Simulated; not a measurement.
## Optical response of a layer of SrBiClO2 (model structure)

A sheet has no bulk dielectric constant, so the results for SrBiClO2 (model structure) are given per area. The cell was made here by substitution or stacking, whether or not such a phase is known.

Calculated with an electronic-structure code; DFT, PBE, plane-wave PAW, default files, scalar-relativistic, independent-particle optical response without local fields.

## (1) Set-up

The cell holds 5 atoms: 1 Bi, 1 Sr, 1 Cl and 2 O. Cell: a = 5.619 Å, b = 8.884 Å, c = 32.054 Å, α = 90.0°, β = 90.0°, γ = 18.4°. All Ba replaced by Sr in a single layer of BaBiClO2. Vacuum lies along c. The height across the vacuum is the one that the program set for its solve, not the one typed.

## (2) Relaxation

The structure was built or cut out here, so it is relaxed before any spectrum is computed.

This step: DFT, PBE, plane-wave PAW, default files, scalar-relativistic, relaxation.

Input file input.yaml:

```yaml
crystal:
  lattice:
    - [5.61868564, 0.0, 0.0]
    - [8.42802845, 2.80934282, 0.0]
    - [0.0, 0.0, 20.25540317]
  atoms:
    - { symbol: Bi, position: [0.0, 0.0, 0.39812349] }
    - { symbol: Sr, position: [0.5, 0.0, 0.52331629] }
    - { symbol: Cl, position: [0.0, 0.0, 0.60187651] }
    - { symbol: O, position: [0.5, 0.5, 0.44357986] }
    - { symbol: O, position: [0.0, 0.5, 0.44357986] }
  periodic: [true, true, false]
kpoints:
  mp_grid: { grid: [15, 15, 1] }
scf:
  occupations: { method: fermi_dirac, width: 0.05 }
hamiltonian:
  xc: pbe
  pseudopotentials: { kind: paw }
output:
  forces: true
  stress: true
relax:
  f_tol: 0.02
  max_steps: 50
  cell: {}
```

The run is started by

```
dft run input.yaml --threads 4 --pin off --max-ram 8192MiB --backend cpu --events-out ev --progress --plain --runs-dir out
```

Numbers of over 12 decimals in the logs are rounded to 6 here.

The log of the run:

```text
Warning: crystal.periodic: the lattice vector that does not repeat stood 0.000° off the slab's normal, 20.255 Å along it as the deck builds it. The run solves the slab on a vector along the normal, 32.054 Å long, with every atom where it was (on the deck's vector they left 16.13 Å outside them, and the widest stretch free of ions among them is 1.62 Å). A fractional position that the run reports is one of the run's ce [...]
Warning: crystal.lattice misses the space group found at crystal.symmetry.tolerance 1.0e-5 in a digit that the deck types, which is why this is a warning: making the lattice exact moves one of its numbers by a whole unit of that number's last typed decimal, or more. The operation that it misses by the most changes a squared length by the fraction 7.12e-9. The run uses the lattice that is a stretch of the typed one, w [...]
crystal.periodic: the lattice vector that does not repeat stood 0.000° off the slab's normal, 20.255 Å along it as the deck builds it. The run solves the slab on a vector along the normal, 32.054 Å long, with every atom where it was (on the deck's vector they left 16.13 Å outside them, and the widest stretch free of ions among them is 1.62 Å). A fractional position that the run reports is one of the run's cell, which [...]
basis.fft_grid_basis auto: the FFT boxes are laid along the combinations [[1, -1, 0], [2, -1, 0], [0, 0, 1]] of the cell's own vectors, 3.973, 3.973 and 32.054 Å long. The dense box has 27×27×216 points. Along the cell's own vectors, as sized, it would have 40×60×216, 3.29 times as many. basis.fft_grid_basis: typed keeps the cell's own vectors: state it where this run's energies or levels are differenced outside the engine with another run's, or held beside a run that keeps those vectors.
Engine: dft, x86_64-unknown-linux-gnu
Pseudopotentials: kind: paw
Pseudopotential: Bi, paw, valence charge 15, recommended cutoff 420 eV (normal), Bi.paw
Pseudopotential: Sr, paw, valence charge 10, recommended cutoff 420 eV (normal), Sr.paw
Pseudopotential: Cl, paw, valence charge 7, recommended cutoff 420 eV (normal), Cl.paw
Pseudopotential: O, paw, valence charge 6, recommended cutoff 420 eV (normal), O.paw
Functional definition: PBE
  parameter kappa = 0.804
  parameter beta = 0.066725
  exchange = pbe_x(kappa = kappa, mu = beta*pi^2/3)
  correlation = pbe_c(beta = beta)
Crystal: 5 atoms, lattice volume = 505.970 Å³
Basis set: ecut = 420 eV, 9939 PW (Γ), FFT grids on a1−a2, 2a1−a2, a3, exchange–correlation on 54×54×432 points (8 copies of the dense FFT grid, shifted against one another)
Bands: 27, of which v1, the nominal top of the filled ones, is band 22 counted from 1 (21 counted from 0)
Symmetry: 8 space group operations
Space group: P4mm (ITA 99), of the structure as read, at distance tolerance 8.0e-5 Å
k-points: 36 of 225
Non-local potential: Bi, projectors of the file, l = 0: 2, l = 1: 2, l = 2: 2, l = 3: 2
Non-local potential: Sr, projectors of the file, l = 0: 3, l = 1: 2, l = 2: 2
Non-local potential: Cl, projectors of the file, l = 0: 2, l = 1: 2, l = 2: 2
Non-local potential: O, projectors of the file, l = 0: 2, l = 1: 2, l = 2: 1
PAW form: soft (Blöchl's): semilocal exchange-correlation on the pseudo side does not see the compensation charge
PAW one-centre angular grid: Bi, 590 points (default); XC on 64 Gauss nodes
PAW one-centre angular grid: Sr, 110 points (default); XC on 64 Gauss nodes
PAW one-centre angular grid: Cl, 110 points (default); XC on 64 Gauss nodes
PAW one-centre angular grid: O, 110 points (default); XC on 64 Gauss nodes
Initial density: superposition of atomic densities (neutral atoms: chi_scale 0, normalization atom), corrected by the library's trained network
Initial wavefunctions: pseudopotential atomic-orbital guess
Functional: x = pbe(κ = 0.804, μ = 0.219515), c = pbe(β = 0.066725)
SCF iter   1: F=—  HF=-18159.550076 eV  |F-HF|=—  |Δ(HF+E_count)|=         —  Δρ=1.18e-3  dr2=2.30e-2  ethr=1.77e-3  ⟨swp⟩=17.1  Hψ=8381  notcnv=0
preconditioner: auto → Resta (q_TF=auto, 1.816 Å⁻¹)  ε∞=1.6  [insulator: Δε(μ)=1.210 eV  Ē_g=11.953 eV  σ=0.050 eV  W_gap=1.00  n_scr=54 (ndim 8)  ℏωp=9.3 eV  f_vac=0.758  D(μ)=0.00/eV (n_scr^D=0)  ε∞_Penn≈1.6  vacuum switching on, ρ_ref=1.0e-2 e/Å³]
SCF iter   2: F=—  HF=-18159.550215 eV  |F-HF|=—  |Δ(HF+E_count)|=   1.39e-4  Δρ=1.30e-3  dr2=1.05e-2  ethr=5.23e-5  ⟨swp⟩=4.1  Hψ=2636  notcnv=0  defer=29
SCF iter   3: F=—  HF=-18159.549316 eV  |F-HF|=—  |Δ(HF+E_count)|=   9.00e-4  Δρ=5.15e-4  dr2=2.02e-3  ethr=2.38e-5  ⟨swp⟩=2.9  Hψ=1732  notcnv=0  defer=29
SCF iter   4: F=—  HF=-18159.549581 eV  |F-HF|=—  |Δ(HF+E_count)|=   2.66e-4  Δρ=1.69e-4  dr2=2.07e-4  ethr=4.58e-6  ⟨swp⟩=2.8  Hψ=1841  notcnv=0  defer=29
SCF iter   5: F=—  HF=-18159.549702 eV  |F-HF|=—  |Δ(HF+E_count)|=   1.21e-4  Δρ=6.06e-5  dr2=1.76e-5  ethr=4.71e-7  ⟨swp⟩=3.1  Hψ=1960  notcnv=0  defer=29
SCF iter   6: F=—  HF=-18159.549980 eV  |F-HF|=—  |Δ(HF+E_count)|=   2.77e-4  Δρ=1.59e-5  dr2=2.84e-6  ethr=4.00e-8  ⟨swp⟩=2.7  Hψ=1944  notcnv=0  defer=29
SCF iter   7: F=—  HF=-18159.549980 eV  |F-HF|=—  |Δ(HF+E_count)|=   3.38e-7  Δρ=5.83e-6  dr2=2.33e-7  ethr=6.46e-9  ⟨swp⟩=3.4  Hψ=2018  notcnv=0  defer=29
SCF iter   8: F=-18159.549980 eV  HF=-18159.549980 eV  |F-HF|=9.17e-9  |Δ(HF+E_count)|=   6.72e-8  Δρ=1.66e-6  dr2=4.00e-8  ethr=2.27e-10  ⟨swp⟩=7.4  Hψ=5062  notcnv=0
SCF 1 converged in 8 iterations: F = -18159.549980 eV  dr2 = 4.00e-8
  greatest PAW one-centre occupation: 0.992 electrons in one spin orbital (limit 2), on the Bi atom at site 0 (counted from 0), in its partial waves of l = 2
relax step   1: F+E_penalty+E_count = -18159.54997991 eV  Δ(F+E_penalty+E_count) = +0.000e0 eV  max|allowed force component| = 9.872e-1 eV/Å  Δτ_max = 0.0000 Å  P = +0.081 N/m  Ω = 505.970 Å³  fix = [c, alpha, beta]  reactions: c +0.000 N/m  (8 SCF iters, dr2 threshold 1.00e-7 eV, accepted)
Crystal: 5 atoms, lattice volume = 506.924 Å³
Basis set: ecut = 420 eV, 9963 PW (Γ), FFT grids on a1−a2, 2a1−a2, a3, exchange–correlation on 54×54×432 points (8 copies of the dense FFT grid, shifted against one another)
Initial density: handed on by an earlier stage of this run
Initial wavefunctions: those handed on with the density
iter 1 solved again at ethr=4.70e-4 eV; its pass at ethr=3.10e-3 eV (dr2=2.07e-1 eV) is discarded
SCF iter   1: F=—  HF=-18159.770443 eV  |F-HF|=—  |Δ(HF+E_count)|=         —  Δρ=2.95e-3  dr2=2.10e-1  ethr=4.70e-4  ⟨swp⟩=2.1  Hψ=6966  notcnv=0
[...]
Crystal: 5 atoms, lattice volume = 512.131 Å³
Basis set: ecut = 420 eV, 10043 PW (Γ), FFT grids on a1−a2, 2a1−a2, a3, exchange–correlation on 54×54×432 points (8 copies of the dense FFT grid, shifted against one another)
iter 1 solved again at ethr=1.59e-4 eV; its pass at ethr=3.10e-3 eV (dr2=6.99e-2 eV) is discarded
SCF iter   1: F=—  HF=-18159.765424 eV  |F-HF|=—  |Δ(HF+E_count)|=         —  Δρ=3.19e-3  dr2=7.52e-2  ethr=1.59e-4  ⟨swp⟩=2.6  Hψ=7616  notcnv=0
preconditioner: auto → Resta (q_TF=auto, 1.812 Å⁻¹)  ε∞=1.5  [insulator: Δε(μ)=1.081 eV  Ē_g=15.600 eV  σ=0.050 eV  W_gap=1.00  n_scr=54 (ndim 8)  ℏωp=10.6 eV  f_vac=0.774  D(μ)=0.00/eV (n_scr^D=0)  ε∞_Penn≈1.5  vacuum switching on, ρ_ref=1.8e-2 e/Å³]
SCF iter   2: F=—  HF=-18159.746731 eV  |F-HF|=—  |Δ(HF+E_count)|=   1.87e-2  Δρ=1.43e-3  dr2=1.41e-2  ethr=1.59e-4  ⟨swp⟩=5.2  Hψ=2383  notcnv=0  defer=5
SCF iter   3: F=—  HF=-18159.745939 eV  |F-HF|=—  |Δ(HF+E_count)|=   7.92e-4  Δρ=1.30e-3  dr2=9.95e-3  ethr=3.20e-5  ⟨swp⟩=3.4  Hψ=2100  notcnv=0  defer=7
SCF iter   4: F=—  HF=-18159.744481 eV  |F-HF|=—  |Δ(HF+E_count)|=   1.46e-3  Δρ=4.37e-4  dr2=6.03e-4  ethr=2.26e-5  ⟨swp⟩=3.1  Hψ=1879  notcnv=0  defer=8
SCF iter   5: F=—  HF=-18159.744481 eV  |F-HF|=—  |Δ(HF+E_count)|=   3.74e-7  Δρ=1.22e-4  dr2=3.88e-5  ethr=1.37e-6  ⟨swp⟩=2.8  Hψ=1662  notcnv=0  defer=9
SCF iter   6: F=—  HF=-18159.744702 eV  |F-HF|=—  |Δ(HF+E_count)|=   2.21e-4  Δρ=3.07e-5  dr2=4.37e-6  ethr=8.82e-8  ⟨swp⟩=3.3  Hψ=2048  notcnv=0  defer=9
SCF iter   7: F=-18159.744703 eV  HF=-18159.744703 eV  |F-HF|=8.52e-8  |Δ(HF+E_count)|=   5.33e-7  Δρ=1.05e-5  dr2=3.34e-7  ethr=1.14e-9  ⟨swp⟩=5.6  Hψ=5978  notcnv=0
SCF 3 converged in 7 iterations: F = -18159.744703 eV  dr2 = 3.34e-7
relax step   3: F+E_penalty+E_count = -18159.74470295 eV  Δ(F+E_penalty+E_count) = -3.390e-2 eV  max|allowed force component| = 5.424e-2 eV/Å  Δτ_max = 0.1411 Å  P = +0.205 N/m  Ω = 512.131 Å³  energy of the carried Pulay correction = -1.990e-3 eV  fix = [c, alpha, beta]  reactions: c +0.000 N/m  (7 SCF iters, dr2 threshold 5.00e-7 eV, accepted)
[...]
relax step   4: F+E_penalty+E_count = -18159.74520812 eV  Δ(F+E_penalty+E_count) = -5.052e-4 eV  max|allowed force component| = 6.956e-3 eV/Å  Δτ_max = 0.0144 Å  P = +0.050 N/m  Ω = 512.319 Å³  energy of the carried Pulay correction = -2.050e-3 eV  fix = [c, alpha, beta]  reactions: c +0.000 N/m  (6 SCF iters, dr2 threshold 1.84e-7 eV, accepted)
[...]
relax step   5: F+E_penalty+E_count = -18159.74746700 eV  Δ(F+E_penalty+E_count) = -2.259e-3 eV  max|allowed force component| = 7.132e-3 eV/Å  Δτ_max = 0.0000 Å  P = +0.075 N/m  Ω = 512.319 Å³  fix = [c, alpha, beta]  reactions: c +0.000 N/m  stress off target by 7.54e-2 N/m on what of the cell is left free  SCF on the basis re-selected at this cell (its energy is not comparable with the rows above)  (7 SCF iters)
[...]
relax step   6: F+E_penalty+E_count = -18159.74734967 eV  Δ(F+E_penalty+E_count) = +1.173e-4 eV  max|allowed force component| = 1.239e-3 eV/Å  Δτ_max = 0.0014 Å  P = +0.031 N/m  Ω = 512.853 Å³  energy of the carried Pulay correction = -1.706e-4 eV  fix = [c, alpha, beta]  reactions: c +0.000 N/m  (5 SCF iters, dr2 threshold 7.12e-9 eV, accepted)
iter 1 solved again at ethr=1.34e-6 eV; its pass at ethr=3.10e-3 eV (dr2=5.88e-4 eV) is discarded
SCF iter   1: F=—  HF=-18159.747142 eV  |F-HF|=—  |Δ(HF+E_count)|=         —  Δρ=9.53e-6  dr2=9.60e-8  ethr=1.34e-6  ⟨swp⟩=5.2  Hψ=11877  notcnv=0
eigensolver tolerance schedule: the retry pair's looser diagonalisation over-reported the residual by 6120.21 of it (diagonalisation noise at an unbounded share of the residual, at the tolerance the schedule requests for it); recorded, not acted on — ethr = c·dr2/N_el stays at c = 1.0e-1
preconditioner: auto → Resta (q_TF=auto, 1.812 Å⁻¹)  ε∞=1.6  [insulator: Δε(μ)=1.045 eV  Ē_g=11.974 eV  σ=0.050 eV  W_gap=1.00  n_scr=54 (ndim 8)  ℏωp=9.3 eV  f_vac=0.771  D(μ)=0.00/eV (n_scr^D=0)  ε∞_Penn≈1.6  vacuum switching on, ρ_ref=1.0e-2 e/Å³]
SCF iter   2: F=—  HF=-18159.747439 eV  |F-HF|=—  |Δ(HF+E_count)|=   2.97e-4  Δρ=6.98e-6  dr2=1.73e-7  ethr=2.18e-10  ⟨swp⟩=6.3  Hψ=4217  notcnv=0
SCF iter   3: F=—  HF=-18159.747458 eV  |F-HF|=—  |Δ(HF+E_count)|=   1.90e-5  Δρ=3.62e-6  dr2=1.79e-8  ethr=2.18e-10  ⟨swp⟩=2.0  Hψ=1313  notcnv=0
SCF iter   4: F=—  HF=-18159.747486 eV  |F-HF|=—  |Δ(HF+E_count)|=   2.74e-5  Δρ=1.81e-6  dr2=6.55e-9  ethr=4.06e-11  ⟨swp⟩=3.7  Hψ=2176  notcnv=0
SCF iter   5: F=—  HF=-18159.747501 eV  |F-HF|=—  |Δ(HF+E_count)|=   1.50e-5  Δρ=4.00e-7  dr2=8.43e-10  ethr=1.49e-11  ⟨swp⟩=3.8  Hψ=2101  notcnv=0
SCF iter   6: F=—  HF=-18159.747501 eV  |F-HF|=—  |Δ(HF+E_count)|=   1.74e-7  Δρ=1.53e-7  dr2=1.05e-10  ethr=1.92e-12  ⟨swp⟩=3.5  Hψ=1941  notcnv=0
SCF iter   7: F=-18159.747501 eV  HF=-18159.747501 eV  |F-HF|=5.28e-10  |Δ(HF+E_count)|=   1.04e-7  Δρ=4.93e-8  dr2=1.46e-11  ethr=1.00e-12  ⟨swp⟩=8.8  Hψ=7124  notcnv=0
SCF 7 converged in 7 iterations: F = -18159.747501 eV  dr2 = 1.46e-11
relax step   7: F+E_penalty+E_count = -18159.74750102 eV  Δ(F+E_penalty+E_count) = -1.514e-4 eV  max|allowed force component| = 1.237e-3 eV/Å  Δτ_max = 0.0000 Å  P = +0.032 N/m  Ω = 512.853 Å³  fix = [c, alpha, beta]  reactions: c +0.000 N/m  stress off target by 3.22e-2 N/m on what of the cell is left free  SCF on the basis re-selected at this cell (its energy is not comparable with the rows above)  (7 SCF iters)
basis re-selected at this cell: Δ(F+E_penalty+E_count) = -1.514e-4 eV, ΔP = +0.001 N/m vs the last step (what re-selecting the basis moved, of the pressure what is left beyond the Pulay correction that the steps carried, after the strain that the cell walked since its last selection, with what the two solves' SCF thresholds leave and, on support functions, any second-order correction that the steps lacked; it is no m [...]
SCF converged after 7 iterations
Free energy (F): -18159.747501 eV
Harris-Foulkes:  -18159.747501 eV  (|F-HF|=5.28e-10)
Internal energy: -18159.747500 eV  (E = F + TS)
E sigma→0 (E₀):  -18159.747501 eV
Entropy (-TS):   -0.000001 eV (-0.000 meV/atom)
Fermi energy:    -4.739727 eV
--- Per-component energies (eV) ---
  E_band       = -750.860136
  E_kinetic    = 1058.300612
  E_local      = -72752.703659  (includes V_loc(G=0)·N_el)
  E_nonlocal   = 891.362119
  E_hartree    = 35533.656123
  E_xc         = -579.649105
  E_vxc        = -617.026023  (∫ρ·V_xc dr)
  E_paw        = -14335.254012  (= ΣΔE_a)
  E_vpaw       = -398.110114  (= ΣTr[D̂ρ^β])
  E_aug_tail   = 0.004408  (compensation charges beyond the density's cutoff)
  E_ewald      = 32024.536013
  E_smearing   = -0.000001  (= −TS)
  E_closure    = 0.000000  (closes the sum)
  Σ components = -18159.747501   (vs F -18159.747501, Δ=0.00e0)
--- Forces (eV/Å), atoms counted from 1 ---
  atom   1  Bi    -0.00000000     0.00000000    -0.00123733
  atom   2  Sr    -0.00000000     0.00000000     0.00013557
  atom   3  Cl     0.00000000     0.00000000    -0.00078660
  atom   4  O     -0.00000000     0.00000000     0.00094398
  atom   5  O      0.00000000     0.00000000     0.00094398
  max |Σ_I F_I| component: 4.05e-7 eV/Å
--- 2D stress c σ (N/m, compression-positive) ---
        0.032176       0.000000      -0.000000
        0.000000       0.032176       0.000000
       -0.000000       0.000000       0.000000
  P = ½ c Tr σ = 0.0322 N/m
--- Relaxed structure (5 steps of the walk, 5 accepted, 2 SCFs on fresh bases) ---
  F+E_penalty+E_count = -18159.74750102 eV   max|allowed force component| = 1.237e-3 eV/Å   (the final SCF, on the basis selected at the relaxed cell)
  cell:  # Å, volume = 512.8526 Å³
    - [5.656774, 1.0067792377022818e-8, 0]
    - [8.485161, 2.828387, 0]
    - [0, 0, 32.054199]
  atoms:
    - { symbol: Bi, position: [0, 0, 0.254137] }
    - { symbol: Sr, position: [0.5, 0, 0.332671] }
    - { symbol: Cl, position: [0, 0, 0.370254] }
    - { symbol: O, position: [0.500000, 0.5, 0.283072] }
    - { symbol: O, position: [1.1102230246251565e-16, 0.5, 0.283072] }
```

Run time: 34 s. Hardware: 4 threads of AMD EPYC 9R45, shared host; peak memory 1 GiB.

With the open boundary the program solves in a cell lengthened to 32.1 Å along the normal; volumes below are of that cell.

Step by step:

| step | energy less that of the first step (eV) | largest force component (eV/Å) | volume (Å³) |
| --- | --- | --- | --- |
| 1 | 0.0000 | 0.9872 | 505.97 |
| 2 | -0.1608 | 0.3425 | 506.92 |
| 3 | -0.1947 | 0.0542 | 512.13 |
| 4 | -0.1952 | 0.0070 | 512.32 |
| 5* | -0.1975 | 0.0071 | 512.32 |
| 6 | -0.1974 | 0.0012 | 512.85 |
| 7* | -0.1975 | 0.0012 | 512.85 |

Relaxation steps marked * repeat the geometry before them on a plane-wave basis chosen anew for their cell, so energy and pressure can jump there.

The run keeps the 8 symmetry operations that it works with, so distortions that break them were not tested.

| cell as run | before | after | change |
| --- | --- | --- | --- |
| a (Å) | 5.619 | 5.657 | +0.7 % |
| b (Å) | 8.884 | 8.944 | +0.7 % |

The atoms that moved most (Å, along periodic axes as changes of fractional coordinates times the final cell, across vacuum about the mean position):

| atom | dx | dy | dz | length |
| --- | --- | --- | --- | --- |
| Cl3 | 0.000 | 0.000 | -0.323 | 0.323 |
| O4 | 0.000 | 0.000 | 0.089 | 0.089 |
| O5 | 0.000 | 0.000 | 0.089 | 0.089 |
| Bi1 | 0.000 | 0.000 | 0.082 | 0.082 |
| Sr2 | 0.000 | 0.000 | 0.064 | 0.064 |

The relaxed structure:

```cif
data_structure
_symmetry_space_group_name_H-M 'P 1'
_symmetry_Int_Tables_number 1
_cell_length_a 5.6568
_cell_length_b 8.9441
_cell_length_c 32.0542
_cell_angle_alpha 90.000
_cell_angle_beta 90.000
_cell_angle_gamma 18.435
_cell_volume 512.85
loop_
_atom_site_label
_atom_site_type_symbol
_atom_site_fract_x
_atom_site_fract_y
_atom_site_fract_z
_atom_site_occupancy
Bi1 Bi 0.00000 0.00000 0.25414 1
Sr2 Sr 0.50000 0.00000 0.33267 1
Cl3 Cl 0.00000 0.00000 0.37025 1
O4 O 0.50000 0.50000 0.28307 1
O5 O 0.00000 0.50000 0.28307 1
```

The relaxation ends with a largest force component of 0.0012 eV/Å.

(Part 1 of 2 ends here.)

[Logs are printed without paths, hosts, clocks, repeated set-up lines and the standing remarks that a program may print on its own settings, such as how far it seeks lower states.]

[Hosts, paths, dates, database ids (printed as entryN), source tags and the programs' standing remarks are cut or masked in the printed files.]
